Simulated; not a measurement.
# Bands by layer and vacuum level of the (100) face of LiPb (slab Li3Pb4), part 2 of 3

Aim: the bands that angle-resolved photoemission would see on the (100) face of LiPb (slab Li3Pb4), and the vacuum level.

DFT, PBEsol, plane-wave PAW, default files, scalar-relativistic (the session's first sound run).

So far, work function, upper face (eV): step 3 (relaxation) 3.95.

## (4) Bands by layer (continued)

Regions along c: top from 14.4 to 20.9 Å, middle from 9.3 to 14.3 Å.

States with weight above 0.08 nearest the zero at M of the zone, within the window kept, -8.0 to 2.4 eV (levels that the program groups as degenerate share a row):

| E (eV) | weight, total | weight, top | weight, middle |
| --- | --- | --- | --- |
| -6.97 | 1.00 | 0.34 | 0.31 |
| -6.11 | 1.00 | 0.36 | 0.28 |
| -5.65 | 1.00 | 0.26 | 0.46 |
| -2.64 | 2.00 | 0.34 | 1.28 |
| -2.09 | 2.00 | 0.63 | 0.69 |
| -0.95 | 2.00 | 0.77 | 0.46 |
| -0.39 | 2.00 | 0.58 | 0.82 |
| -0.04 | 1.00 | 0.28 | 0.41 |
| 1.50 | 1.00 | 0.40 | 0.21 |
| 2.34 | 1.00 | 0.07 | 0.83 |

States with weight above 0.08 nearest the zero at Γ of the zone, within the window kept, -8.0 to 2.4 eV (levels that the program groups as degenerate share a row):

| E (eV) | weight, total | weight, top | weight, middle |
| --- | --- | --- | --- |
| -3.30 | 1.00 | 0.27 | 0.44 |
| -1.85 | 1.00 | 0.40 | 0.20 |
| 0.12 | 1.00 | 0.37 | 0.25 |
| 1.79 | 1.00 | 0.31 | 0.34 |
| 2.36 | 2.00 | 0.36 | 1.25 |

States with weight above 0.08 nearest the zero at X of the zone, within the window kept, -8.0 to 2.4 eV (levels that the program groups as degenerate share a row):

| E (eV) | weight, total | weight, top | weight, middle |
| --- | --- | --- | --- |
| -7.65 | 1.00 | 0.37 | 0.26 |
| -7.17 | 1.00 | 0.27 | 0.44 |
| -3.83 | 1.00 | 0.13 | 0.72 |
| -3.40 | 1.00 | 0.23 | 0.52 |
| -2.58 | 1.00 | 0.43 | 0.14 |
| -2.40 | 1.00 | 0.35 | 0.29 |
| -2.07 | 1.00 | 0.27 | 0.43 |
| -0.42 | 1.00 | 0.39 | 0.22 |
| 1.89 | 1.00 | 0.35 | 0.28 |

The largest force component on a free atom is 0.068 eV/Å, so the geometry isn't quite at rest for these settings. The work function differs by 0.06 eV from that of the relaxation's coarser mesh, a measure of the mesh error. At the Fermi level the DOS is 2.91 states/eV a cell, and on the broadened curves Pb 6p holds 83 % of the total there.

## (5) With spin–orbit coupling

This step: DFT, PBEsol, plane-wave PAW, default files, with spin-orbit coupling.

Spin–orbit coupling splits and shifts levels of heavy atoms, so the bands are solved again with spinors.

input.yaml

```yaml
crystal:
  lattice:
    - [3.5418427564, 0.0, 0.0]
    - [0.0, 3.5418427564, 0.0]
    - [0.0, 0.0, 23.6255282692]
  atoms:
    - { symbol: Pb, position: [1.0, 1.0, 0.714635762] }
    - { symbol: Li, position: [0.5, 0.5, 0.6433276522] }
    - { symbol: Pb, position: [1.0, 1.0, 0.574957959] }
    - { symbol: Li, position: [0.5, 0.5, 0.5] }
    - { symbol: Pb, position: [1.0, 1.0, 0.425042041] }
    - { symbol: Li, position: [0.5, 0.5, 0.3566723478] }
    - { symbol: Pb, position: [1.0, 1.0, 0.285364238] }
kpoints:
  mp_grid: { grid: [10, 10, 1] }
  band_path:
    path: [[0.5, 0.5, 0.0], [0.0, 0.0, 0.0], [0.5, 0.0, 0.0], [0.5, 0.5, 0.0]]
    npoints: 20
scf:
  occupations: { method: fermi_dirac, width: 0.05 }
  n_extra_bands: 20
hamiltonian:
  xc: pbesol
  pseudopotentials: { kind: paw_fr }
output:
  forces: true
  write_potential: true
  volumetric_format: []
  fatbands: true
magnetization:
  noncollinear: true
  spin_orbit: true
```

Run with:

```sh
$ dft run input.yaml --threads 4 --pin off --max-ram 12288MiB --backend cpu --events-out ev --progress --plain --runs-dir out
```

It took 4.5 min on 4 threads of AMD EPYC 7R43, shared host; peak memory 2.5 GiB.

This step gave:

| Item | Value |
| --- | --- |
| free energy | -47781.0800 eV |
| energy at zero smearing | -47781.0670 eV |
| smearing term TS | 0.02609 eV |
| Fermi energy | 2.773 eV |
| work function, upper face | 4.103 eV |
| work function, lower face | 4.103 eV |

The electronic bands at the labelled points (eV, zero at the Fermi level; # counts the bands kept):

| point | #5 | #6 | #7 | #8 | #9 | #10 | #15 | #16 |
| --- | --- | --- | --- | --- | --- | --- | --- | --- |
| M | -2.26 | -2.26 | -1.66 | -1.66 | -1.60 | -1.60 | 0.19 | 0.19 |
| halfway | -0.90 | -0.90 | -0.78 | -0.78 | -0.35 | -0.35 | 0.66 | 0.66 |
| Γ | -0.03 | -0.03 | 1.07 | 1.07 | 2.38 | 2.38 | 3.40 | 3.40 |
| halfway | -1.37 | -1.37 | -0.95 | -0.95 | 0.12 | 0.12 | 2.30 | 2.30 |
| X | -2.67 | -2.67 | -2.66 | -2.66 | -1.82 | -1.82 | 3.08 | 3.08 |
| halfway | -2.05 | -2.05 | -2.02 | -2.02 | -1.04 | -1.04 | 0.79 | 0.79 |
| M | -2.26 | -2.26 | -1.66 | -1.66 | -1.60 | -1.60 | 0.19 | 0.19 |

Side by side:

| quantity | this run | base run | difference |
| --- | --- | --- | --- |
| work function, upper face (eV) | 4.1032 | 4.0128 | 0.0904 |
| work function, lower face (eV) | 4.1032 | 4.0128 | 0.0904 |

One result that differs is the work function, upper face, 4.10 eV against 4.01 eV.

## (6) With r²SCAN

This step: DFT, r2SCAN, plane-wave PAW, default files, scalar-relativistic.

The run is repeated with r²SCAN on the same cell, to see how much the levels hang on the functional.

input.yaml

```yaml
crystal:
  lattice:
    - [3.5418427564, 0.0, 0.0]
    - [0.0, 3.5418427564, 0.0]
    - [0.0, 0.0, 23.6255282692]
  atoms:
    - { symbol: Pb, position: [1.0, 1.0, 0.714635762] }
    - { symbol: Li, position: [0.5, 0.5, 0.6433276522] }
    - { symbol: Pb, position: [1.0, 1.0, 0.574957959] }
    - { symbol: Li, position: [0.5, 0.5, 0.5] }
    - { symbol: Pb, position: [1.0, 1.0, 0.425042041] }
    - { symbol: Li, position: [0.5, 0.5, 0.3566723478] }
    - { symbol: Pb, position: [1.0, 1.0, 0.285364238] }
kpoints:
  mp_grid: { grid: [10, 10, 1] }
scf:
  occupations: { method: fermi_dirac, width: 0.05 }
  n_extra_bands: 10
hamiltonian:
  xc: r2scan
  pseudopotentials: { kind: paw }
output:
  forces: true
  write_potential: true
  volumetric_format: []
  eigenstates:
    kpoints:
      - [0.5, 0.5, 0.0]
      - [0.475, 0.475, 0.0]
      - [0.45, 0.45, 0.0]
      - [0.425, 0.425, 0.0]
      - [0.4, 0.4, 0.0]
      - [0.375, 0.375, 0.0]
      # [... 40 more points ...]
      - [0.5, 0.42857143, 0.0]
      - [0.5, 0.46428571, 0.0]
    e_range: [-8.0, 4.0]
    unfold:
      supercell_matrix: [[1, 0, 0], [0, 1, 0], [0, 0, 1]]
      layers:
        axis: 3
        edges: [0.116056, 0.390857, 0.394507, 0.605493, 0.609142, 0.883943]
```

Wall time 35 s (4 threads); peak memory 1.4 GiB; 2.2 min of CPU time.

Numbers from this step:

* free energy: -48300.0147 eV
* energy at zero smearing: -48300.0043 eV
* smearing term TS: 0.02067 eV
* Fermi energy: 2.892 eV
* work function, upper face: 4.017 eV
* work function, lower face: 4.017 eV

A(k,E), total over k along the path and E. Zero: Fermi level.

Ten even steps from '_' (0.0 eV⁻¹) to '@' (5.6 eV⁻¹), each cell a mean:
```
__________::__--**++%%##--======________::------::..________
::________..==##--++++..::::::--____..--..______::::..____::
..::::____..++**==++..______--::::::..__________....--::::..
____..::..==**--@@==________..--==______________..--++::____
______::**##::++==::----::----==::________________==..--____
====++**%%--++++______________::--::________..::--::..::++==
####%%**..**##..________________::--::------..____..--==****
****==--==**==::________________::==--____________..****++**
____..++@@==____--::__________::++----__________::==++**..__
..==****==--________::------::..__--::==....--==++==..::--::
**==++--____::..__________________..++++%%++****--____--**++
**++..________..--______________--::--::..::..____::--::==**
__________________::------------______--::..::--------..____
______________________________________..----------..________
________________________________________..::..______________
____________________________________________________________
____________________________________________________________
--..____________________________________________________..--
----::________________________________________________------
__::----__________________________________________::----::__
::..__----____________________________________::--::--__..::
====::__::--__________________________::------::--..__--====
```
Columns: k along the path (Å⁻¹) from 0 to 3.03; rows upwards: E (eV) from -7.7 to 2.34.

Peaks of A(k,E) at the labelled points: for each region the eleven nearest the zero at most, each over 6 % of that point's highest, and the highest may be left out; weight and spread sum the levels within three half widths or 0.3 eV, so near peaks share levels. Peaks of the spectral function, the first 40 of 63 rows:

| point | weight on | E (eV) | A (1/eV) | weight near the peak | rms spread of levels (eV) |
| --- | --- | --- | --- | --- | --- |
| M | total | -7.22 | 6.347 | 1 | 0 |
| M | total | -6.28 | 6.356 | 1 | 0 |
| M | total | -5.78 | 6.26 | 1 | 0 |
| M | total | -2.84 | 12.54 | 2 | 0 |
| M | total | -2.28 | 12.86 | 2 | 0 |
| M | total | -1.06 | 12.89 | 2 | 0 |
| M | total | -0.5 | 12.88 | 2 | 0 |
| M | total | -0.14 | 6.617 | 1 | 0 |
| M | total | 1.52 | 6.246 | 1 | 0 |
| M | top | -7.22 | 2.112 | 0.336 | 0 |
| M | top | -6.28 | 2.305 | 0.364 | 0 |
| M | top | -5.78 | 1.658 | 0.264 | 0 |
| M | top | -2.84 | 2.149 | 0.34 | 0 |
| M | top | -2.28 | 3.972 | 0.62 | 0 |
| M | top | -1.06 | 4.955 | 0.772 | 0 |
| M | top | -0.5 | 3.763 | 0.583 | 0 |
| M | top | -0.14 | 1.892 | 0.285 | 0 |
| M | top | 1.52 | 2.434 | 0.391 | 0 |
| M | middle | -7.22 | 2.011 | 0.311 | 0 |
| M | middle | -6.28 | 1.718 | 0.268 | 0 |
| M | middle | -5.78 | 2.831 | 0.454 | 0 |
| M | middle | -2.84 | 7.981 | 1.278 | 0 |
| M | middle | -2.28 | 4.66 | 0.721 | 0 |
| M | middle | -1.06 | 2.954 | 0.454 | 0 |
| M | middle | -0.5 | 5.203 | 0.811 | 0 |
| M | middle | -0.14 | 2.704 | 0.41 | 0 |
| M | middle | 1.52 | 1.357 | 0.214 | 0 |
| Γ | total | -3.52 | 6.351 | 1 | 0 |
| Γ | total | -2 | 6.353 | 1 | 0 |
| Γ | total | 0.18 | 6.354 | 1 | 0 |
| Γ | total | 1.92 | 6.272 | 1 | 0 |
| Γ | top | -3.52 | 1.734 | 0.273 | 0 |
| Γ | top | -2 | 2.489 | 0.392 | 0 |
| Γ | top | 0.18 | 2.331 | 0.367 | 0 |
| Γ | top | 1.92 | 1.961 | 0.315 | 0 |
| Γ | middle | -3.52 | 2.747 | 0.433 | 0 |
| Γ | middle | -2 | 1.343 | 0.211 | 0 |
| Γ | middle | 0.18 | 1.587 | 0.249 | 0 |
| Γ | middle | 1.92 | 2.148 | 0.339 | 0 |
| X | total | -7.44 | 6.195 | 1 | 0 |

From the Fermi level. The planar mean, electrostatic potential by z:

z (Å), planar mean, electrostatic potential (eV) and a bar from the least value:
```
        0       4.02 ##############################
        1       4.02 ##############################
        2       4.02 ##############################
        3       4.01 ##############################
        4       3.98 ##############################
        5       3.54 #############################
        6      -3.29 #############
        7      -8.79 #
        8      -1.43 ##################
        9      -1.85 #################
       10      -9.19 
       11      -1.68 #################
       12      -1.98 ################
       13      -6.49 ######
       14      -8.24 ##
       15      -2.06 ################
       16      -2.80 ###############
       17      -8.82 #
       18       1.56 ########################
       19       3.84 ##############################
       20       4.00 ##############################
       21       4.02 ##############################
       22       4.02 ##############################
       23       4.02 ##############################
```

Levels are drawn here with a half width of 0.05 eV, so heights of A(k,E) don't compare between steps with other widths.

Side by side:

| quantity | this run | base run | difference |
| --- | --- | --- | --- |
| work function, upper face (eV) | 4.0168 | 4.0128 | 0.00400 |
| work function, lower face (eV) | 4.0168 | 4.0128 | 0.00400 |

## (7) Maps in the surface zone

This step: DFT, PBEsol, plane-wave PAW, default files, scalar-relativistic.

Analysers record intensity over the zone at fixed energy, so the same weights are taken on a square grid of wave vectors.

input.yaml, the sections that differ from step 6:

```yaml
hamiltonian:
  xc: pbesol
  pseudopotentials: { kind: paw }
output:
  forces: true
  write_potential: true
  volumetric_format: []
  eigenstates:
    kpoints:
      - [0.379928, 0.379928, 0.0]
      - [0.4316007, 0.379928, 0.0]
      - [0.4832734, 0.379928, 0.0]
      - [-0.465054, 0.379928, 0.0]
      - [-0.4133813, 0.379928, 0.0]
      - [-0.3617086, 0.379928, 0.0]
      # [... 83 more points ...]
      - [0.0, -0.0516727, 0.0]
      - [0.0, 0.0, 0.0]
    e_range: [-3.0, 1.5]
    unfold:
      supercell_matrix: [[1, 0, 0], [0, 1, 0], [0, 0, 1]]
      layers:
        axis: 3
        edges: [0.116056, 0.390857, 0.394507, 0.605493, 0.609142, 0.883943]
# crystal, kpoints, scf: as in step 6
```

Wall time 29 s (4 threads); peak memory 0.99 GiB; 1.8 min of CPU time.

This step gave:

```
free energy               : -47629.6557 eV
energy at zero smearing   : -47629.6435 eV
smearing term TS          : 0.02446 eV
Fermi energy              : 2.852 eV
work function, upper face : 4.013 eV
work function, lower face : 4.013 eV
```

A(k, E = +0.00 eV), top over kx and ky. Zero: Fermi level; centre [0, 0, 0]; axes [1, 0, 0], [0, 1, 0].

Ten even steps from '_' (0.07 eV⁻¹) to '@' (1.93 eV⁻¹):
```
==::--------..==..______________..==..--------::==
::::--::::--..----..__________..----..--::::--::::
------------__----..__________..----__------------
--::--::----__----..__________..----__----::--::--
--::----::--..==::______________::==..--::----::--
----------==--==..______________..==--==----------
....____..--@@++::______________::++@@--..____....
==------====++::::::==========::::::++====------==
..------::..::::--::::::::::::::--::::..::------..
__......______::::______________::::______......__
______________==::______..______::==______________
______________==::____......____::==______________
______________==::__....::....__::==______________
______________==::____......____::==______________
______________==::______..______::==______________
__......______::::______________::::______......__
..------::..::::--::::::::::::::--::::..::------..
==------====++::::::==========::::::++====------==
....____..--@@++::______________::++@@--..____....
----------==--==..______________..==--==----------
--::----::--..==::______________::==..--::----::--
--::--::----__----..__________..----__----::--::--
------------__----..__________..----__------------
::::--::::--..----..__________..----..--::::--::::
==::--------..==..______________..==..--------::==
```
Columns: kx (Å⁻¹) from -1.1 to 1.1; rows upwards: ky (Å⁻¹) from -1.1 to 1.1.

A(k, E = -0.50 eV), top over kx and ky. Zero: Fermi level; centre [0, 0, 0]; axes [1, 0, 0], [0, 1, 0].

Values in eV⁻¹, 12 rows by 16 columns, each cell a mean:
```
1.22 0.96 1.08 0.96 0.59 0.29 0.50 0.53 0.53 0.50 0.29 0.59 0.96 1.08 0.96 1.22
0.91 1.02 1.06 0.70 0.43 0.15 0.30 0.54 0.54 0.30 0.15 0.43 0.70 1.06 1.02 0.91
1.08 0.81 0.91 1.05 0.73 0.52 0.59 0.48 0.48 0.59 0.52 0.73 1.05 0.91 0.81 1.08
0.55 0.36 0.39 0.76 1.06 0.88 0.55 0.43 0.43 0.55 0.88 1.06 0.76 0.39 0.36 0.55
0.42 0.22 0.27 0.62 0.79 0.31 0.16 0.16 0.16 0.16 0.31 0.79 0.62 0.27 0.22 0.42
0.52 0.51 0.55 0.48 0.48 0.29 0.06 0.06 0.06 0.06 0.29 0.48 0.48 0.55 0.51 0.52
0.52 0.51 0.55 0.48 0.48 0.29 0.06 0.06 0.06 0.06 0.29 0.48 0.48 0.55 0.51 0.52
0.42 0.22 0.27 0.62 0.79 0.31 0.16 0.16 0.16 0.16 0.31 0.79 0.62 0.27 0.22 0.42
0.55 0.36 0.39 0.76 1.06 0.88 0.55 0.43 0.43 0.55 0.88 1.06 0.76 0.39 0.36 0.55
1.08 0.81 0.91 1.05 0.73 0.52 0.59 0.48 0.48 0.59 0.52 0.73 1.05 0.91 0.81 1.08
0.91 1.02 1.06 0.70 0.43 0.15 0.30 0.54 0.54 0.30 0.15 0.43 0.70 1.06 1.02 0.91
1.22 0.96 1.08 0.96 0.59 0.29 0.50 0.53 0.53 0.50 0.29 0.59 0.96 1.08 0.96 1.22
```
Columns: kx (Å⁻¹) from -1.1 to 1.1; rows upwards: ky (Å⁻¹) from -1.1 to 1.1.

Levels are drawn here with a half width of 0.2 eV, so heights of A(k,E) don't compare between steps with other widths.

In the map at +0.00 eV the intensity peaks 0.78 Å⁻¹ from the map's centre (the map runs past the first zone), and 46 % of the points pass 30 % of that peak; the grid step of 0.09 Å⁻¹ is coarse against sharp contours.

[end of part 2 of 3]

[Logs are printed without paths, hosts, clocks, repeated set-up lines and the standing remarks that a program may print on its own settings, such as how far it seeks lower states.]

[Hosts, paths, dates, database ids (printed as entryN), source tags and the programs' standing remarks are cut or masked in the printed files.]

[Maps of the electrostatic potential energy from the program leave out the sawtooth potential of an applied field or a dipole correction, so their vacuum need not be flat; work functions include it.]
